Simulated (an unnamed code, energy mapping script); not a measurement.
# GdAg2: exchange couplings from total energies

Aim: the exchange couplings of GdAg2 from the energies of a few collinear orders, and the ordering temperature that they give.

Main program and level: unnamed code; PBE with U = 6 eV on Gd f, ortho-atomic projectors; plane waves, U on orthogonalised atomic orbitals unless named otherwise, collinear spin, no spin–orbit coupling.

## 1. Starting point

It takes space group I4/mmm (No. 139, tetragonal). The conventional cell has a = 3.743 Å, b = 3.743 Å, c = 9.352 Å, α = 90.00°, β = 90.00°, γ = 90.00°. Nearest to Gd lie 10 Ag at 3.06 to 3.10 Å. Nearest to Ag lie 5 Ag at 3.01 to 3.24 Å and 5 Gd at 3.06 to 3.10 Å. Farther neighbours are not listed.

The U corrects the self-interaction that lets semilocal functionals spread d and f electrons too far. Its value here is typed, not computed.

## 2. A first run with parallel moments

One run in the crystal's own cell, under PBE with U = 5.4 eV on Gd f, ortho-atomic projectors, shows which elements keep a moment. Transition or f elements with 0.3 μB or more enter the spin model; moments induced on other atoms do not.

input.yaml

```yaml
crystal:
  lattice:
    - [-1.8715, 1.8715, 4.676]
    - [1.8715, -1.8715, 4.676]
    - [1.8715, 1.8715, -4.676]
  atoms:
    - { symbol: Gd, position: [0.0, 0.0, 0.0], spin: 7.0 }
    - { symbol: Ag, position: [0.327, 0.327, 0.0] }
    - { symbol: Ag, position: [0.673, 0.673, 0.0] }
magnetization:
  spin_polarized: true
kpoints:
  mp_grid: { grid: [14, 14, 14] }
hamiltonian:
  xc: pbe
  hubbard:
    sites: [{ species: Gd, l: f, u_eff: 5.4 }]
    projectors: ortho-atomic
scf:
  occupations: { method: fermi_dirac, width: 0.1 }
output:
  eigenvalues: true
```

On the command line:

```bash
dft run input.yaml --threads 4 --pin off --max-ram 8192MiB --backend cpu --events-out ev --progress --plain --runs-dir out
```

Numbers of over 12 decimals in the logs are rounded to 6 here.

The log of the run:

```text
basis.fft_grid_basis auto: the FFT boxes are laid along the combinations [[1, 0, 1], [0, 1, 1], [0, 0, 1]] of the cell's own vectors, 3.743, 3.743 and 5.373 Å long. The dense box has 27×27×36 points. Along the cell's own vectors, as sized, it would have 36×36×36, 1.78 times as many. Of the 16 symmetry operations that the crystal satisfies within crystal.symmetry.tolerance (time reversal apart; of a slab, those that k [...]
Engine: dft, aarch64-unknown-linux-gnu
Pseudopotentials: kind: paw
Pseudopotential: Gd, paw, valence charge 18, recommended cutoff 420 eV (normal), Gd.paw
Pseudopotential: Ag, paw, valence charge 19, recommended cutoff 420 eV (normal), Ag.paw
Functional definition: PBE
  parameter kappa = 0.804
  parameter beta = 0.066725
  exchange = pbe_x(kappa = kappa, mu = beta*pi^2/3)
  correlation = pbe_c(beta = beta)
Crystal: 3 atoms, lattice volume = 65.511 Å³
Basis set: ecut = 420 eV, 1275 PW (Γ), FFT grids on a1+a3, a2+a3, a3
Bands: 38, of which v1, the nominal top of the filled ones, is band 28 counted from 1 (27 counted from 0)
Symmetry: 16 space group operations
Space group: I4/mmm (ITA 139), of the structure as read, at distance tolerance 4.0e-5 Å
Magnetic group: BNS 139.531 (UNI 1191), of the structure as read, at distance tolerance 4.0e-5 Å
k-points: 244 of 2744
Non-local potential: Gd, projectors of the file, l = 0: 3, l = 1: 2, l = 2: 2, l = 3: 3
Non-local potential: Ag, projectors of the file, l = 0: 3, l = 1: 2, l = 2: 2, l = 3: 1
PAW form: soft (Blöchl's): semilocal exchange-correlation on the pseudo side does not see the compensation charge
PAW one-centre angular grid: Gd, 590 points (default); XC on 64 Gauss nodes
PAW one-centre angular grid: Ag, 590 points (default); XC on 64 Gauss nodes
Initial density: superposition of atomic densities (chi_scale 0.1, normalization cell, long waves kept (reshape's long-wave potential 0.00 eV rms))
Starting moments: Σ|m| = 7 μB on 1 of 3 sites
Initial wavefunctions: pseudopotential atomic-orbital guess
Functional: x = pbe(κ = 0.804, μ = 0.219515), c = pbe(β = 0.066725)
SCF iter   1: F=—  HF=-24517.434027 eV  |F-HF|=—  |Δ(HF+E_count)|=         —  Δρ=8.19e-2 (↑8.19e-2 ↓7.94e-2)  dr2=2.36e1  dr2_m=1.86e-1  M=7.157 μB ∫|m|=7.264 μB  β_m=0.30  ethr=3.10e-3  ⟨swp⟩=5.3  Hψ=59666  notcnv=0
Mixer restart at iter 1: flushing history
preconditioner: auto → Kerker (q_TF=auto, 2.658 Å⁻¹)  [metal: Δε(μ)=0.003 eV  Ē_g=9.531 eV  σ=0.100 eV  W_gap=0.01  n_scr=22 (ndim 8)  ℏωp=28.3 eV  f_vac=0.000  D(μ)=2.89/eV (n_scr^D=32)]
spin=Collinear: Kerker preconditioning applied to the charge; magnetization (m = ρ↑ − ρ↓) channel mixes plain (no charge-response kernel on spin).
[...]
SCF iter   9: F=—  HF=-24514.063575 eV  |F-HF|=—  |Δ(HF+E_count)|=   6.18e-5  Δρ=7.32e-5 (↑1.91e-5 ↓7.32e-5)  dr2=8.40e-6  dr2_m=6.10e-7  M=7.291 μB ∫|m|=7.341 μB  β_m=0.96  ethr=8.85e-8  ⟨swp⟩=2.1  Hψ=23698  notcnv=0  defer=77
SCF iter  10: F=—  HF=-24514.063575 eV  |F-HF|=—  |Δ(HF+E_count)|=   7.32e-7  Δρ=2.82e-5 (↑8.85e-6 ↓2.82e-5)  dr2=1.09e-6  dr2_m=1.28e-7  M=7.290 μB ∫|m|=7.341 μB  β_m=0.98  ethr=1.50e-8  ⟨swp⟩=2.0  Hψ=28262  notcnv=0  defer=77
SCF iter  11: F=—  HF=-24514.063576 eV  |F-HF|=—  |Δ(HF+E_count)|=   5.61e-7  Δρ=2.94e-6 (↑2.48e-6 ↓2.94e-6)  dr2=1.97e-8  dr2_m=6.98e-10  M=7.290 μB ∫|m|=7.341 μB  β_m=0.99  ethr=1.95e-9  ⟨swp⟩=2.1  Hψ=29103  notcnv=0  defer=77
SCF iter  12: F=-24514.063576 eV  HF=-24514.063576 eV  |F-HF|=4.37e-11  |Δ(HF+E_count)|=   1.03e-8  Δρ=7.38e-7 (↑7.38e-7 ↓6.39e-7)  dr2=8.69e-10  dr2_m=5.23e-11  M=7.290 μB ∫|m|=7.341 μB  ethr=3.51e-11  ⟨swp⟩=2.4  Hψ=54201  notcnv=0
SCF 1 converged in 12 iterations: F = -24514.063576 eV  dr2 = 8.69e-10
[...]
the search or the solves at the SCF's close seem to have found levels that the self-consistency loop had missed (the run counts 2). By its estimate they hold under 1e-12 electrons; where the run keeps them, the occupations were computed again with them
SCF converged after 12 iterations
Magnetization: 7.2903 μB (31.6451 up, 24.3549 down)
Absolute magnetization: 7.3423 μB (∫|ρ↑−ρ↓|, with the PAW one-centre terms)
Spin contamination: 0.0167 ħ² per cell (⟨S²⟩ above its minimum at these occupations)
Per-site moments (μB) at R_I (Å): [(7.110624, 1.261468), (-0.00305583, 1.242935), (-0.00305583, 1.242935)]
Free energy (F): -24514.063576 eV
Harris-Foulkes:  -24514.063576 eV  (|F-HF|=4.37e-11)
Internal energy: -24514.018170 eV  (E = F + TS)
E sigma→0 (E₀):  -24514.040873 eV
Entropy (-TS):   -0.045406 eV (-15.135 meV/atom)
Fermi energy:    15.466484 eV
--- Per-component energies (eV) ---
  E_band       = -559.786308
  E_kinetic    = 1459.792924
  E_local      = -6799.756606  (includes V_loc(G=0)·N_el)
  E_nonlocal   = 441.051620
  E_hartree    = 3002.367118
  E_xc         = -605.375390
  E_vxc        = -725.739503  (∫ρ·V_xc dr)
  E_hubbard    = 0.072897  (on-site DFT+U / exact-exchange correction)
  E_vhub       = -18.792856  (the Hubbard potential's part of the band-sum identity)
  E_paw        = -14248.884656  (= ΣΔE_a)
  E_vpaw       = -921.074941  (= ΣTr[D̂ρ^β])
  E_aug_tail   = 0.000618  (compensation charges beyond the density's cutoff)
  E_ewald      = -7763.286695
  E_smearing   = -0.045406  (= −TS)
  E_closure    = 0.000000  (closes the sum)
  Σ components = -24514.063576   (vs F -24514.063576, Δ=0.00e0)
--- Band table (eV; the first three rows and the last of 488) ---
  k-point 0 ↑: bands = [... 24 lower, 10.6971, 10.6971, 10.7775, 10.9215, 10.9215, 11.5172, 14.1131, 15.6477, ... 6 higher]
  k-point 1 ↑: bands = [... 24 lower, 10.6991, 10.6997, 10.7143, 10.9165, 11.0184, 11.4897, 14.2366, 15.7246, ... 6 higher]
  k-point 2 ↑: bands = [... 24 lower, 10.6176, 10.7066, 10.7293, 10.8957, 11.1468, 11.4674, 14.5620, 15.9664, ... 6 higher]
  k-point 243 ↓: bands = [... 24 lower, 16.5344, 17.8907, 17.8956, 17.8956, 17.9294, 17.9788, 17.9788, 18.0226, ... 6 higher]
Occupation matrices written to <dir>
```

Wall time 18 s (4 threads of Arm Neoverse V2, shared host); peak memory 1.2 GiB.

Spin moment in the sphere by atom:

```
atom  spin moment in the sphere (μB)
 Gd1                            7.11
 Ag2                            0.00
 Ag3                            0.00
```

The run ends ferromagnetic; Gd carries the moments.

## 3. One set of occupation matrices for all orders

A corrected shell can settle in several orbital fillings. One parallel run, with an occupation width a fifth wider than the orders use, therefore is to supply the occupation matrices. All orders start from them.

input.yaml: that of step 2 with these lines changed.

```diff
@@ -16,6 +16,6 @@
   hubbard:
-    sites: [{ species: Gd, l: f, u_eff: 5.4 }]
+    sites: [{ species: Gd, l: f, u_eff: 6.0 }]
     projectors: ortho-atomic
 scf:
-  occupations: { method: fermi_dirac, width: 0.1 }
+  occupations: { method: fermi_dirac, width: 0.12 }
 output:
```

The log of the run:

```text
[...]
Crystal: 3 atoms, lattice volume = 65.511 Å³
Basis set: ecut = 420 eV, 1275 PW (Γ), FFT grids on a1+a3, a2+a3, a3
Bands: 38, of which v1, the nominal top of the filled ones, is band 28 counted from 1 (27 counted from 0)
Symmetry: 16 space group operations
[...]
k-points: 244 of 2744
[...]
Starting moments: Σ|m| = 7 μB on 1 of 3 sites
[...]
SCF iter   1: F=—  HF=-24517.362049 eV  |F-HF|=—  |Δ(HF+E_count)|=         —  Δρ=8.18e-2 (↑8.18e-2 ↓7.95e-2)  dr2=2.35e1  dr2_m=2.01e-1  M=7.177 μB ∫|m|=7.288 μB  β_m=0.30  ethr=3.10e-3  ⟨swp⟩=5.2  Hψ=59142  notcnv=0
[...]
SCF iter  12: F=-24514.065851 eV  HF=-24514.065851 eV  |F-HF|=1.82e-11  |Δ(HF+E_count)|=   3.93e-9  Δρ=6.83e-7 (↑6.83e-7 ↓5.39e-7)  dr2=6.92e-10  dr2_m=5.89e-11  M=7.295 μB ∫|m|=7.347 μB  ethr=1.27e-11  ⟨swp⟩=1.6  Hψ=53493  notcnv=0
SCF 1 converged in 12 iterations: F = -24514.065851 eV  dr2 = 6.92e-10
[...]
SCF converged after 12 iterations
Magnetization: 7.2949 μB (31.6475 up, 24.3525 down)
Absolute magnetization: 7.3486 μB (∫|ρ↑−ρ↓|, with the PAW one-centre terms)
[...]
Per-site moments (μB) at R_I (Å): [(7.114474, 1.261468), (-0.00360222, 1.242935), (-0.00360222, 1.242935)]
Free energy (F): -24514.065851 eV
[...]
Internal energy: -24514.000270 eV  (E = F + TS)
E sigma→0 (E₀):  -24514.033060 eV
Entropy (-TS):   -0.065581 eV (-21.860 meV/atom)
Fermi energy:    15.467152 eV
[...]
--- Band table (eV; the first three rows and the last of 488) ---
  k-point 0 ↑: bands = [... 24 lower, 10.6975, 10.6975, 10.7778, 10.9205, 10.9205, 11.5166, 14.1118, 15.6448, ... 6 higher]
  k-point 1 ↑: bands = [... 24 lower, 10.6994, 10.6997, 10.7140, 10.9158, 11.0178, 11.4894, 14.2353, 15.7217, ... 6 higher]
  k-point 2 ↑: bands = [... 24 lower, 10.6177, 10.7067, 10.7281, 10.8954, 11.1464, 11.4677, 14.5608, 15.9634, ... 6 higher]
  k-point 243 ↓: bands = [... 24 lower, 16.5410, 18.1756, 18.1756, 18.1777, 18.2192, 18.2684, 18.2684, 18.3116, ... 6 higher]
Occupation matrices written to <dir>
```

The job ended after 18 s (4 threads; peak memory 1.2 GiB).

This step gave:

* final state: ferromagnetic
* electrons in the corrected shells: 7.012 e
* largest moment: 7.114 μB

## 4. Run 1 (parallel; cell A, 6 atoms)

The parallel order is the zero of energy for this cell and mesh.

input.yaml

```yaml
crystal:
  lattice:
    - [3.743, 0.0, 0.0]
    - [-1.8715, 1.8715, 4.676]
    - [0.0, -7.486, 0.0]
  atoms:
    - { symbol: Gd, position: [0.0, 0.0, 0.5], spin: 7.0 }
    - { symbol: Gd, position: [0.0, 0.0, 0.0], spin: 7.0 }
    - { symbol: Ag, position: [0.327, 0.654, 0.6635] }
    - { symbol: Ag, position: [0.327, 0.654, 0.1635] }
    - { symbol: Ag, position: [0.673, 0.346, 0.8365] }
    - { symbol: Ag, position: [0.673, 0.346, 0.3365] }
magnetization:
  spin_polarized: true
kpoints:
  mp_grid: { grid: [11, 11, 6] }
hamiltonian:
  xc: pbe
  hubbard:
    sites:
      - { species: Gd, l: f, u_eff: 6.0 }
      - { site: 0, l: f, u_eff: 6.0, starting_ns: [{ spin: up, occupation_matrix: gd1_major }, { spin: down, occupation_matrix: gd1_minor }] }
      - { site: 1, l: f, u_eff: 6.0, starting_ns: [{ spin: up, occupation_matrix: gd1_major }, { spin: down, occupation_matrix: gd1_minor }] }
    projectors: ortho-atomic
    occupation_matrices:
      gd1_major:
        matrix:
          - [0.999, 0.0, 0.0, 0.0, 0.0, 0.0, 0.0]
          - [0.0, 0.999, 0.0, 0.0, 0.0, 0.0, 0.0]
          - [0.0, 0.0, 0.999, 0.0, 0.0, 0.0, 0.0]
          - [0.0, 0.0, 0.0, 0.999, 0.0, 0.0, 0.0]
          - [0.0, 0.0, 0.0, 0.0, 0.999, 0.0, 0.0]
          - [0.0, 0.0, 0.0, 0.0, 0.0, 0.999, 0.0]
          - [0.0, 0.0, 0.0, 0.0, 0.0, 0.0, 0.999]
      gd1_minor:
        matrix:
          - [0.003, 0.0, 0.0, 0.0, 0.0, 0.0, 0.0]
          - [0.0, 0.003, 0.0, 0.0, 0.0, 0.001, 0.0]
          - [0.0, 0.0, 0.003, 0.0, 0.0, 0.0, -0.001]
          - [0.0, 0.0, 0.0, 0.002, 0.0, 0.0, 0.0]
          - [0.0, 0.0, 0.0, 0.0, 0.003, 0.0, 0.0]
          - [0.0, 0.001, 0.0, 0.0, 0.0, 0.003, 0.0]
          - [0.0, 0.0, -0.001, 0.0, 0.0, 0.0, 0.003]
scf:
  occupations: { method: fermi_dirac, width: 0.1 }
output:
  eigenvalues: true
  write_density: true
  write_potential: true
  elf: true
  volumetric_format: npy
```

The log of the run:

```text
[...]
Crystal: 6 atoms, lattice volume = 131.022 Å³
Basis set: ecut = 420 eV, 2555 PW (Γ)
Bands: 76, of which v1, the nominal top of the filled ones, is band 56 counted from 1 (55 counted from 0)
Symmetry: 8 space group operations
[...]
k-points: 204 of 726
[...]
Starting moments: Σ|m| = 14 μB on 2 of 6 sites
[...]
SCF iter   1: F=—  HF=-49035.689554 eV  |F-HF|=—  |Δ(HF+E_count)|=         —  Δρ=8.41e-2 (↑8.09e-2 ↓8.41e-2)  dr2=4.31e1  dr2_m=9.66e-1  M=14.553 μB ∫|m|=14.770 μB  β_m=1.00  ethr=3.10e-3  ⟨swp⟩=5.6  Hψ=94238  notcnv=0  defer=109
[...]
SCF iter   5: F=—  HF=-49028.099406 eV  |F-HF|=—  |Δ(HF+E_count)|=   6.76e-2  Δρ=2.65e-3 (↑2.65e-3 ↓2.19e-3)  dr2=2.55e-2  dr2_m=7.85e-4  M=14.600 μB ∫|m|=14.704 μB  β_m=0.30  ethr=3.56e-4  ⟨swp⟩=2.0  Hψ=49542  notcnv=0  defer=1121
[...]
spin-set hold released at iteration 5 (site moments contracting): the magnetisation degrees of freedom join the quasi-Newton model from the next iteration; the mixer history was flushed
SCF iter   6: F=—  HF=-49028.104938 eV  |F-HF|=—  |Δ(HF+E_count)|=   5.53e-3  Δρ=1.90e-3 (↑1.90e-3 ↓1.55e-3)  dr2=1.24e-2  dr2_m=3.68e-4  M=14.597 μB ∫|m|=14.702 μB  β_m=0.64  ethr=2.27e-5  ⟨swp⟩=1.5  Hψ=35665  notcnv=0  defer=1117
[...]
SCF iter  12: F=-49028.112393 eV  HF=-49028.112393 eV  |F-HF|=1.70e-8  |Δ(HF+E_count)|=   2.08e-7  Δρ=2.63e-6 (↑2.22e-6 ↓2.63e-6)  dr2=3.39e-8  dr2_m=1.81e-9  M=14.584 μB ∫|m|=14.690 μB  ethr=8.93e-11  ⟨swp⟩=9.3  Hψ=116916  notcnv=0
SCF 1 converged in 12 iterations: F = -49028.112393 eV  dr2 = 3.39e-8
[...]
SCF converged after 12 iterations
Magnetization: 14.5844 μB (63.2922 up, 48.7078 down)
Absolute magnetization: 14.6924 μB (∫|ρ↑−ρ↓|, with the PAW one-centre terms)
[...]
Per-site moments (μB) at R_I (Å): [(7.112943, 1.261468), (7.112943, 1.261468), (-0.00367862, 1.242935), (-0.00367862, 1.242935), (-0.00367862, 1.242935), (-0.00367862, 1.242935)]
Free energy (F): -49028.112393 eV
[...]
Internal energy: -49028.021537 eV  (E = F + TS)
E sigma→0 (E₀):  -49028.066965 eV
Entropy (-TS):   -0.090855 eV (-15.143 meV/atom)
Fermi energy:    15.466401 eV
[...]
--- Specified on-site occupations, and those of the state reported ---
  electrons in the specified blocks: 14.0260 specified, 14.0242 found
  site 0 (l=f) ↓: largest change of an orbital's occupation 0.0005; electrons 0.0200 specified, 0.0184 found; spectral distance 0.0008
[...]
site 0 (l=f) ↑: largest change of an orbital's occupation 0.0001; electrons 6.9930 specified, 6.9937 found; spectral distance 0.0003
[...]
--- Band table (eV; the first three rows and the last of 408) ---
  k-point 0 ↑: bands = [... 52 lower, 10.9209, 10.9213, 10.9687, 11.1062, 11.1224, 11.5051, 11.5172, 12.2988, ... 16 higher]
  k-point 1 ↑: bands = [... 52 lower, 10.9186, 10.9560, 10.9975, 11.1082, 11.1220, 11.4864, 11.4947, 11.8091, ... 16 higher]
  k-point 2 ↑: bands = [... 52 lower, 10.9324, 10.9356, 11.0622, 11.0934, 11.1060, 11.2741, 11.4514, 11.4548, ... 16 higher]
  k-point 203 ↓: bands = [... 52 lower, 17.6416, 17.7818, 18.1524, 18.1622, 18.1784, 18.2243, 18.2330, 18.2383, ... 16 higher]
Occupation matrices written to <dir>
```

Elapsed: 69 s, on 4 threads; peak memory 3 GiB; 4.4 min of CPU time.

Spin moment in the sphere by atom:

```csv
atom,spin moment in the sphere (μB)
Gd1,7.11
Gd2,7.11
Ag3,0.00
Ag4,0.00
Ag5,0.00
Ag6,0.00
```

The run ends ferromagnetic.

Spin density in the ac plane at fractional y = 0.000, with atoms of Gd within 0.2 Å of it.

Ten even steps from '_' (0 e/Å³) to '@' (14 e/Å³), each cell a mean:
```
##==..__________________::++
::..______________________..
____________________________
____________________________
____________________________
____________________________
____________________________
____________________________
____________________________
..__________________________
++--..__________________..==
@@**::__________________--##
##==..__________________::++
::..______________________..
____________________________
____________________________
____________________________
____________________________
____________________________
____________________________
____________________________
..__________________________
++--..__________________..==
@@**::__________________--##
```
Columns run along a (3.7 Å), rows up along c (7.5 Å). Atoms in or near the plane, at fractional coordinates: Gd at (0.00, 0.50), Gd at (0.00, 0.00).

ELF in the ac plane at fractional y = 0.000, with atoms of Gd within 0.2 Å of it. It is the smooth field of the valence electrons, not physical close to the nuclei.

Ten even steps from '0' (0.07) to '9' (0.82), each cell a mean:
```
68972000004898
99951012102699
77411133211257
11112333321011
00023333333100
00233332333310
00133333333210
00012333332100
54311233321135
99741122101589
79972001003899
26983000004995
68972000004898
99951012102699
77411133211257
11112333321011
00023333333100
00233332333310
00133333333210
00012333332100
54311233321135
99741122101589
79972001003899
26983000004995
```
Columns run along a (3.7 Å), rows up along c (7.5 Å). Atoms in or near the plane, at fractional coordinates: Gd at (0.00, 0.50), Gd at (0.00, 0.00).

(Part 1 of 3 ends here.)

[Logs and program files are shortened in this print: banners, set-up blocks, solver, clock and traceback lines can be left out without a mark of their own.]

[Logs are printed without paths, hosts, clocks, repeated set-up lines and the standing remarks that a program may print on its own settings, such as how far it seeks lower states.]

[Hosts, paths, dates, database ids (printed as entryN), source tags and the programs' standing remarks are cut or masked in the printed files.]

[Where a cell is said to come from a database of computed structures, the database is the Materials Project.]
